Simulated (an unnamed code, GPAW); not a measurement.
# Optical response of a layer of PbO2 (model structure), part 2 of 2

A sheet has no bulk dielectric constant, so the results for PbO2 (model structure) are given per area. The cell was made here by substitution or stacking, whether or not such a phase is known. The cell is first relaxed with the unnamed code.

GPAW 26.7.0; DFT, PBE, plane-wave PAW (GPAW data sets), scalar-relativistic, RPA, optical limit.

So far: Starting point; Relaxation.

**3. Ground state**

First the ground state: is it a metal or has it a gap?

This step: DFT, PBE, plane-wave PAW (GPAW data sets), scalar-relativistic, ground state (GPAW 26.7.0).

The cell differs from the one that the last finished run ended in (c 27.956 → 18.031 Å).

gs.py

```python
from ase import Atoms
from ase.dft.bandgap import bandgap
from gpaw import GPAW, PW, FermiDirac

atoms = Atoms(['Pb', 'O', 'O'],
              cell=[[3.413267869711, -0.000000002972, 0.000000000000],
                    [1.706633937429, 2.955976683605, 0.000000000000],
                    [0.000000000000, 0.000000000000, 18.030746670000]],
              scaled_positions=[[0.333333333333, 0.333333333333, 0.500000000000],
                                [0.000000000000, 1.000000000000, 0.441104759000],
                                [0.666666666667, 0.666666666667, 0.558895241000]],
              pbc=[True, True, False])
atoms.calc = GPAW(mode=PW(500), xc='PBE', kpts={'size': (8, 8, 1), 'gamma': True},
                  occupations=FermiDirac(0.05), maxiter=150, txt='gs.txt')
print('energy (eV)', atoms.get_potential_energy())
print('Fermi level (eV)', atoms.calc.get_fermi_level())
print('valence electrons', atoms.calc.get_number_of_electrons())
print('gap (eV)', bandgap(atoms.calc, output=None)[0])
print('direct gap (eV)', bandgap(atoms.calc, direct=True, output=None)[0])
atoms.calc.write('gs.gpw')
```

Started as:

```
$ OMP_NUM_THREADS=1 python gs.py
```

Numbers of over 12 decimals in the logs are rounded to 6 here.

Output:

```text
__  _  _
 | _ |_)|_||  |
 |__||  | ||/\| - 26.7.0

Versions:
  Python: 3.12.14
  ASE:    3.29.0
  Numpy:  2.5.5
  Scipy:  1.18.1
  Libxc:  7.0.0

Input parameters:
  mode=PW(ecut=500.0),
  kpts=MonkhorstPack(size=(8, 8, 1), gamma=True),
  maxiter=150,
  occupations=Occupations(name='fermi-dirac', width=0.05, fixmagmom=False),
  xc=XC(name='PBE')

Diagonalizing LCAO Hamiltonian
Converting LCAO to pw mode

            O

       PbO

Atoms  # Å, Bohr magnetons
|   | symbol |        x |        y |         z |    initial magnetic moments |
| 0 |     Pb | 1.706634 | 0.985326 |  9.015373 | ( 0.0000,  0.0000,  0.0000) |
| 1 |      O | 1.706634 | 2.955977 |  7.953448 | ( 0.0000,  0.0000,  0.0000) |
| 2 |      O | 3.413268 | 1.970651 | 10.077299 | ( 0.0000,  0.0000,  0.0000) |

Unit cell  # Å
| periodic |        x |         y |         z |   lengths |    angles |
|      yes | 3.413268 | -0.000000 |  0.000000 |  3.413268 | 90.000000 |
|      yes | 1.706634 |  2.955977 |  0.000000 |  3.413268 | 90.000000 |
|       no | 0.000000 |  0.000000 | 18.030747 | 18.030747 | 60.000000 |

Number of symmetries: 6
Symmetry operations  # r_c * U_cc + t_c -> r_c
|   | kind |            matrix            |
| 0 |  E   |  1, 0, 0,  0, 1, 0,  0, 0, 1 |
| 1 |  σ   |  1,-1, 0,  0,-1, 0,  0, 0, 1 |
| 2 |  σ   |  0, 1, 0,  1, 0, 0,  0, 0, 1 |
| 3 |  C3  |  0,-1, 0,  1,-1, 0,  0, 0, 1 |
| 4 |  C3  | -1, 1, 0, -1, 0, 0,  0, 0, 1 |
| 5 |  σ   | -1, 0, 0, -1, 1, 0,  0, 0, 1 |

BZ-sampling:
  Number of BZ points: 64
  Number of IBZ points: 10

  Monkhorst-Pack size: [8, 8, 1]
  Monkhorst-Pack shift: [0.0625, 0.0625, 0.0]

K-points  # in reciprocal-cell coordinates
|   |                                coordinates |     weight |
| 0 | (  0.00000000,   0.00000000,   0.00000000) | 0.01562500 |
| 1 | (  0.12500000,   0.12500000,   0.00000000) | 0.09375000 |
| 2 | (  0.25000000,   0.12500000,   0.00000000) | 0.09375000 |
| 3 | (  0.25000000,   0.25000000,   0.00000000) | 0.09375000 |
| 4 | (  0.37500000,  -0.25000000,   0.00000000) | 0.09375000 |
| 5 | (  0.37500000,   0.25000000,   0.00000000) | 0.18750000 |
| 6 | (  0.37500000,   0.37500000,   0.00000000) | 0.09375000 |
| 7 | (  0.50000000,   0.25000000,   0.00000000) | 0.09375000 |
| 8 | (  0.50000000,   0.37500000,   0.00000000) | 0.18750000 |
| 9 | (  0.50000000,   0.50000000,   0.00000000) | 0.04687500 |

Plane wave coefficients: 4673
Cutoff: 500.0 eV

Spin-components: 1 (collinear spins)
Bands:           17
Projectors:      16
Spin-degeneracy: 2
Datatype:        complex128

Parallelization:
  kpt:    1
  domain: 1
  band:   1

Density:
  Valence electrons: 26.0
  Components: 1
  Grid points: [18 18 96]
  Charge: 0.0  # |e|

Potential:
  Grid points: [18 18 96]

species:
  Pb:
    name:    Lead
    id:
    Z:       82.0
    valence: 14
    core:    68
    charge:  0.0  # [|e|]
    compensation charges:
      type: gauss
      rc: 0.38  # [Å]
      lmax: 2
    cutoffs:
      filter: 2.36  # [Å]
      core: 2.43  # [Å]
    projectors
    | kind |    occ | energy [eV] | rcut [Å] |
    |   6s |  2.000 |     -11.969 |    1.259 |
    |   6p |  2.000 |      -3.506 |    1.275 |
    |   5d | 10.000 |     -21.211 |    1.217 |
    |    s |        |      15.243 |    1.259 |
    |    p |        |      23.705 |    1.275 |
    |    d |        |       6.001 |    1.217 |

    Using partial waves for Pb as LCAO basis

  O:
    name:    Oxygen
    id:
    Z:       8.0
    valence: 6
    core:    2
    charge:  0.0  # [|e|]
    compensation charges:
      type: gauss
      rc: 0.21  # [Å]
      lmax: 2
    cutoffs:
      filter: 1.17  # [Å]
      core: 0.83  # [Å]
    projectors
    | kind |    occ | energy [eV] | rcut [Å] |
    |   2s |  2.000 |     -23.961 |    0.688 |
    |   2p |  4.000 |      -9.029 |    0.598 |
    |    s |        |       3.251 |    0.688 |
    |    p |        |      18.182 |    0.598 |
    |    d |        |       0.000 |    0.619 |

    Using partial waves for O as LCAO basis

Reference energy: -571356.167966  # eV

eigensolver:
  PPCG
  Converge bands: occupied
  niter=2

density mixing:
  MSR1-Mixer
  Pratt-step length: 0.05
  Maximum mixing coefficient: 0.75
  Old densities: 10
  SVD Regularization: 0.005
  Good broyden scale: 1.0
  Trust region scale: 1.0
  Backstep threshold: 4.0
  History deletion threshold: 6.0
  Fourier metric: weight=20.0, sigma=0.015

occupation numbers:
  Fermi-Dirac:
    width: 0.0500  # eV

poisson solver:
  ecut: 4000.0  # eV

xc functional:
  name: PBE with 2 nearest neighbor stencil

convergence criteria:
- Maximum [total energy] change in last 3 cyles: 0.0005 eV / valence electron
- Maximum integral of absolute [dens]ity change: 0.0001 electrons / valence electron
- Maximum integral of absolute [eigenst]ate change: 4e-08 eV^2 / valence electron
maximum number of iterations: 150

SCF iterations
|iter     |      energy | eigst |  dens |
|iter:   1||  -17.987596 | +0.27 |       |
|iter:   2||  -17.287974 | -1.17 | -0.89 |
|iter:   3||  -15.605831 | -0.56 | -0.95 |
|iter:   4||  -15.593438 | -2.49 | -1.47 |
|iter:   5||  -15.594799c| -3.03 | -1.76 |
|iter:   6||  -15.595200c| -4.29 | -2.78 |
|iter:   7||  -15.595278c| -5.15 | -3.18 |
|iter:   8||  -15.595279c| -6.32 | -4.08c|
|iter:   9||  -15.595279c| -7.31 | -4.58c|
|iter:  10||  -15.595279c| -7.55c| -5.19c|

Converged in 10 steps
Energy contributions relative to reference atoms: (reference = -571356.167966)

Energy contributions:
  Kinetic:          24.732604
  Coulomb:         -22.081613
  Zero:             -0.160166
  External:          0.000000
  Xc:              -18.086103
  Entropy:          -0.000001
  Spinorbit:         0.000000
  ----------------------------
  Free energy:     -15.595279
  Extrapolated:    -15.595279

dipole moment: (-17.705912, -10.222513, 0.000018)  # |e|*Ang

Fermi level: -4.372
Eigenvalues  # (at kpt = [0.000, 0.000, 0.000])
| band index |      eig [eV] | occ [0-2] |
|          0 |       -22.758 |     2.000 |
|        ... |               |           |
|          5 |       -19.947 |     2.000 |
|          6 |       -19.947 |     2.000 |
|          7 |        -9.585 |     2.000 |
|          8 |        -6.266 |     2.000 |
|          9 |        -6.266 |     2.000 |
|         10 |        -5.635 |     2.000 |
|         11 |        -5.446 |     2.000 |
|         12 |        -5.446 |     2.000 |
|         13 |        -3.803 |     0.000 |
|         14 |         0.038 |     0.000 |
|         15 |         2.852 |     0.000 |
|         16 |         4.613 |     0.000 |

Gap: 1.300 eV
Transition (v -> c):
  (s=0, k=7, n=12, [0.50, 0.25, 0.00]) -> (s=0, k=0, n=13, [0.00, 0.00, 0.00])
Direct/indirect transitions are different
Direct gap: 1.642 eV
Transition at: (s=0, k=0, n=12, [0.00, 0.00, 0.00])
vacuum-level: 2.996  # V

--- standard output ---
energy (eV) -15.595279
Fermi level (eV) -4.372239
valence electrons 26.0
gap (eV) 1.300053
direct gap (eV) 1.642203
```

Read-outs, printed or worked out from the files:

* energy: -15.60 eV
* Fermi energy: -4.372 eV
* gap on the k-mesh: 1.300 eV
* direct gap on the mesh: 1.642 eV
* electrons: 26

There is a gap, 1.30 eV on this mesh (points off the mesh can give less), so no carriers' term is needed.

**4. Bands for the response**

The response needs many more empty bands than the density does.

This step: DFT, PBE, plane-wave PAW (GPAW data sets), scalar-relativistic, bands at fixed density (GPAW 26.7.0).

nscf.py

```python
from ase.dft.bandgap import bandgap
from gpaw import GPAW, FermiDirac

calc = GPAW('gs.gpw').fixed_density(kpts={'size': (19, 19, 1), 'gamma': True}, nbands=53, convergence={'bands': 47},
                                    occupations=FermiDirac(0.001), txt='nscf.txt')
print('gap (eV)', bandgap(calc, output=None)[0])
print('direct gap (eV)', bandgap(calc, direct=True, output=None)[0])
print('top band over the Fermi level (eV)', min(calc.get_eigenvalues(kpt=k)[46] for k in range(len(calc.get_ibz_k_points()))) - calc.get_fermi_level())
calc.write('full.gpw', mode='all')
```

Started as:

```
$ OMP_NUM_THREADS=1 python nscf.py
```

Output:

```text
Diagonalizing LCAO Hamiltonian
Converting LCAO to pw mode
convergence criteria:
- Maximum integral of absolute [eigenst]ate change: 4e-08 eV^2 / valence electron
maximum number of iterations: 150

SCF iterations
|iter     |      energy | eigst |  dens |
|iter:   1||             | +3.54 |       |
|iter:   2||             | +2.16 |       |
|iter:   3||             | +1.29 |       |
|iter:   4||             | +0.24 |       |
|iter:   5||             | -0.62 |       |
|iter:   6||             | -1.49 |       |
|iter:   7||             | -2.18 |       |
|iter:   8||             | -2.94 |       |
|iter:   9||             | -3.59 |       |
|iter:  10||             | -4.29 |       |
|iter:  11||             | -4.87 |       |
|iter:  12||             | -5.52 |       |
|iter:  13||             | -6.04 |       |
|iter:  14||             | -6.59 |       |
|iter:  15||             | -7.01 |       |
|iter:  16||             | -7.44c|       |
SCF steps: 16
  __  _  _
 | _ |_)|_||  |
 |__||  | ||/\| - 26.7.0

Versions:
  Python: 3.12.14
  ASE:    3.29.0
  Numpy:  2.5.5
  Scipy:  1.18.1
  Libxc:  7.0.0

Input parameters:
  mode=PW(ecut=500.0),
  convergence={'bands': 47},
  gpts=array([18, 18, 96]),
  kpts=MonkhorstPack(size=(19, 19, 1), gamma=True),
  maxiter=150,
  nbands=53,
  occupations=Occupations(name='fermi-dirac', width=0.001, fixmagmom=False),
  parallel={},
  xc=XC(name='PBE')

--- standard output ---
gap (eV) 1.296991
direct gap (eV) 1.642203
top band over the Fermi level (eV) 22.022839
```

Read-outs, printed or worked out from the files:

* gap on the k-mesh: 1.297 eV

**5. Dielectric function, RPA**

Local fields let the induced charge screen the field inside the cell, which as a rule lowers ε, most along directions where the density is uneven.

This step: DFT, PBE, plane-wave PAW (GPAW data sets), scalar-relativistic, RPA, optical limit (GPAW 26.7.0).

df.py

```python
from gpaw.response.df import DielectricFunction

df = DielectricFunction('full.gpw', frequencies={'type': 'nonlinear', 'domega0': 0.03, 'omega2': 8},
                        ecut=60,
                        eta=0.1,
                        nbands=47,
                        truncation='2D',
                        txt='df.txt')
for direction in ['x', 'z']:
    df.get_polarizability(xc='RPA', direction=direction, filename=f'df_{direction}.csv')
```

Started as:

```
$ OMP_NUM_THREADS=1 python df.py
```

Output:

```text
Using integrator: PointIntegrator
NonLinearFrequencyDescriptor(from 0.000 to 43.235 eV, 446 points)
Nonperiodic BCs:  [False False  True]
Using integrator: PointIntegrator
NonLinearFrequencyDescriptor(from 0.000 to 43.235 eV, 446 points)
Nonperiodic BCs:  [False False  True]

Calculating chi0 body with:
    Ground state adapter containing:
    Number of spins: 1
    Number of kpoints: 361
    Number of irreducible kpoints: 40
    Number of completely occupied states: 13
    Number of partially occupied states: 13

    Linear response parametrization:
    q_c: [0.0, 0.0, 0.0]
    Number of frequency points: 446
    Planewave cutoff: 60.0
    Number of bands: 47
    Number of planewaves: 191
    Broadening (eta): 0.1

Integrating chi0 body.

Symmetries of q_c:
    Direct symmetries (Uq -> q): 6
    Indirect symmetries (TUq -> q): 6
In total 12 allowed symmetries.

40 groups of equivalent kpoints. 88.919668% reduction.

Integral kind: spectral function

Calculating chi0 optical extensions with:
    Ground state adapter containing:
    Number of spins: 1
    Number of kpoints: 361
    Number of irreducible kpoints: 40
    Number of completely occupied states: 13
    Number of partially occupied states: 13

    Linear response parametrization:
    Number of frequency points: 446
    Planewave cutoff: 60.0
    Number of bands: 47
    Number of planewaves: 191
    Broadening (eta): 0.1
Integrating chi0 head and wings.

Symmetries of q_c:
    Direct symmetries (Uq -> q): 6
    Indirect symmetries (TUq -> q): 6
In total 12 allowed symmetries.

40 groups of equivalent kpoints. 88.919668% reduction.

Integral kind: spectral function wings
```

This step gave:

```
static polarisability along x : 1.965 Å
strongest absorbance peak     : 6.878 eV
peak absorbance               : 20.29 %
```

The absorbance of the free sheet, E ∥ x has structure finer than the step of the table below, so its rows give means over 0.5 eV, whole bins alone (the curve runs from 0 to 15.0 eV). Peaks (eV: height): 6.87: 20.3, 11.40: 7.84.

Values under the direct gap are tails of Lorentzian lines. Table of absorbance of the free sheet, E ∥ x by photon energy; means over each step:

| photon energy (eV) | absorbance of the free sheet, E ∥ x (%) |
| --- | --- |
| 0.5 | 0.00424 |
| 1.0 | 0.0199 |
| 1.5 | 0.0926 |
| 2.0 | 0.468 |
| 2.5 | 2.25 |
| 3.0 | 3.52 |
| 3.5 | 3.61 |
| 4.0 | 3.35 |
| 4.5 | 3.61 |
| 5.0 | 3.92 |
| 5.5 | 6.69 |
| 6.0 | 9.36 |
| 6.5 | 10.5 |
| 7.0 | 14.8 |
| 7.5 | 6.28 |
| 8.0 | 3.96 |
| 8.5 | 3.54 |
| 9.0 | 3.25 |
| 9.5 | 2.92 |
| 10.0 | 4.19 |
| 10.5 | 4.79 |
| 11.0 | 6.10 |
| 11.5 | 7.25 |
| 12.0 | 5.23 |
| 12.5 | 4.30 |
| 13.0 | 4.37 |
| 13.5 | 4.83 |
| 14.0 | 5.18 |
| 14.5 | 4.70 |

The Im polarisability per area has structure finer than the step of the table below, so its rows give means over 0.5 eV, whole bins alone (the curve runs from 0 to 15.0 eV). Peaks (eV: height): E ∥ x 2.62: 2.32, 2.98: 2.37, 6.87: 5.91, 11.40: 1.17; E ∥ z 3.47: 0.0340, 7.55: 0.0867, 8.33: 0.127, 9.35: 0.101, 12.75: 0.130, 14.87: 0.130.

Values under the direct gap are tails of Lorentzian lines. The Im polarisability per area by photon energy; means over each step:

| photon energy (eV) | E ∥ x (Å) | E ∥ z (Å) |
| --- | --- | --- |
| 0.5 | 0.0122 | 2.3e-4 |
| 1.0 | 0.0302 | 5.7e-4 |
| 1.5 | 0.0930 | 0.00206 |
| 2.0 | 0.361 | 0.0101 |
| 2.5 | 1.43 | 0.0160 |
| 3.0 | 1.92 | 0.0196 |
| 3.5 | 1.69 | 0.0266 |
| 4.0 | 1.36 | 0.00938 |
| 4.5 | 1.31 | 0.0110 |
| 5.0 | 1.28 | 0.0118 |
| 5.5 | 2.05 | 0.0104 |
| 6.0 | 2.72 | 0.00988 |
| 6.5 | 2.84 | 0.0136 |
| 7.0 | 4.02 | 0.0347 |
| 7.5 | 1.42 | 0.0627 |
| 8.0 | 0.810 | 0.0670 |
| 8.5 | 0.681 | 0.112 |
| 9.0 | 0.588 | 0.0887 |
| 9.5 | 0.497 | 0.0928 |
| 10.0 | 0.687 | 0.0821 |
| 10.5 | 0.754 | 0.0775 |
| 11.0 | 0.929 | 0.0731 |
| 11.5 | 1.07 | 0.0806 |
| 12.0 | 0.724 | 0.105 |
| 12.5 | 0.565 | 0.119 |
| 13.0 | 0.552 | 0.110 |
| 13.5 | 0.591 | 0.0838 |
| 14.0 | 0.614 | 0.0869 |
| 14.5 | 0.535 | 0.110 |

The Re polarisability per area by photon energy:

| photon energy (eV) | E ∥ x (Å) | E ∥ z (Å) |
| --- | --- | --- |
| 0.0 | 1.97 | 0.235 |
| 0.5 | 1.99 | 0.235 |
| 1.0 | 2.09 | 0.237 |
| 1.5 | 2.32 | 0.242 |
| 2.0 | 2.65 | 0.246 |
| 2.5 | 3.36 | 0.244 |
| 3.0 | 1.78 | 0.242 |
| 3.5 | 1.08 | 0.230 |
| 4.0 | 1.24 | 0.230 |
| 4.5 | 1.25 | 0.241 |
| 5.0 | 1.38 | 0.246 |
| 5.5 | 2.02 | 0.250 |
| 6.0 | 1.09 | 0.261 |
| 6.5 | 1.13 | 0.280 |
| 7.0 | -2.67 | 0.291 |
| 7.5 | -1.50 | 0.305 |
| 8.0 | -0.826 | 0.312 |
| 8.5 | -0.683 | 0.257 |
| 9.0 | -0.477 | 0.258 |
| 9.5 | -0.148 | 0.242 |
| 10.0 | -0.0459 | 0.246 |
| 10.5 | -0.0407 | 0.254 |
| 11.0 | 0.0754 | 0.257 |
| 11.5 | -0.417 | 0.279 |
| 12.0 | -0.456 | 0.283 |
| 12.5 | -0.433 | 0.267 |
| 13.0 | -0.277 | 0.248 |
| 13.5 | -0.254 | 0.273 |
| 14.0 | -0.340 | 0.292 |
| 14.5 | -0.353 | 0.332 |

**6. Summary of results**

* static polarisability along x: 1.96 Å
* strongest absorbance peak: 6.88 eV
* peak absorbance: 20.3 %

In words: At this level (PBE, RPA) the PbO2 sheet has a static in-plane polarisability of 1.96 Å and absorbs 0.9 % of green light at normal incidence. In the base run the highest peak of the absorbance is 20.3 % of normally incident light, at 6.88 eV (E ∥ x, up to 15 eV). On the mesh the gap is 1.30 eV and the least direct gap 1.64 eV, so on this mesh the band edges lie at different points. Excitons and phonon-assisted transitions are missing; PBE gaps are as a rule too small, which pulls the onset down and the polarisability up, while the missing spin-orbit coupling works the other way with such heavy atoms. Spin-orbit coupling is left out although heavy atoms are present. The sum runs over mesh points, so small or evenly spaced maxima can still be ripples of the mesh. GPAW gives the polarisability directly, with the Coulomb interaction cut off across the sheet. The mesh misses the corner K of the hexagonal zone, so gaps read from it can be too wide where band edges lie there. In this version of GPAW the matrix elements of the optical limit are incomplete, which can lower ε − 1 by up to a tenth where first-row anions or d states rule, and shift it by more in d metals.

[Machine, clock and banner lines and Python warnings are left out of the logs.]

[Logs are printed without paths, hosts, clocks, repeated set-up lines and the standing remarks that a program may print on its own settings, such as how far it seeks lower states.]

[Hosts, paths, dates, database ids (printed as entryN), source tags and the programs' standing remarks are cut or masked in the printed files.]
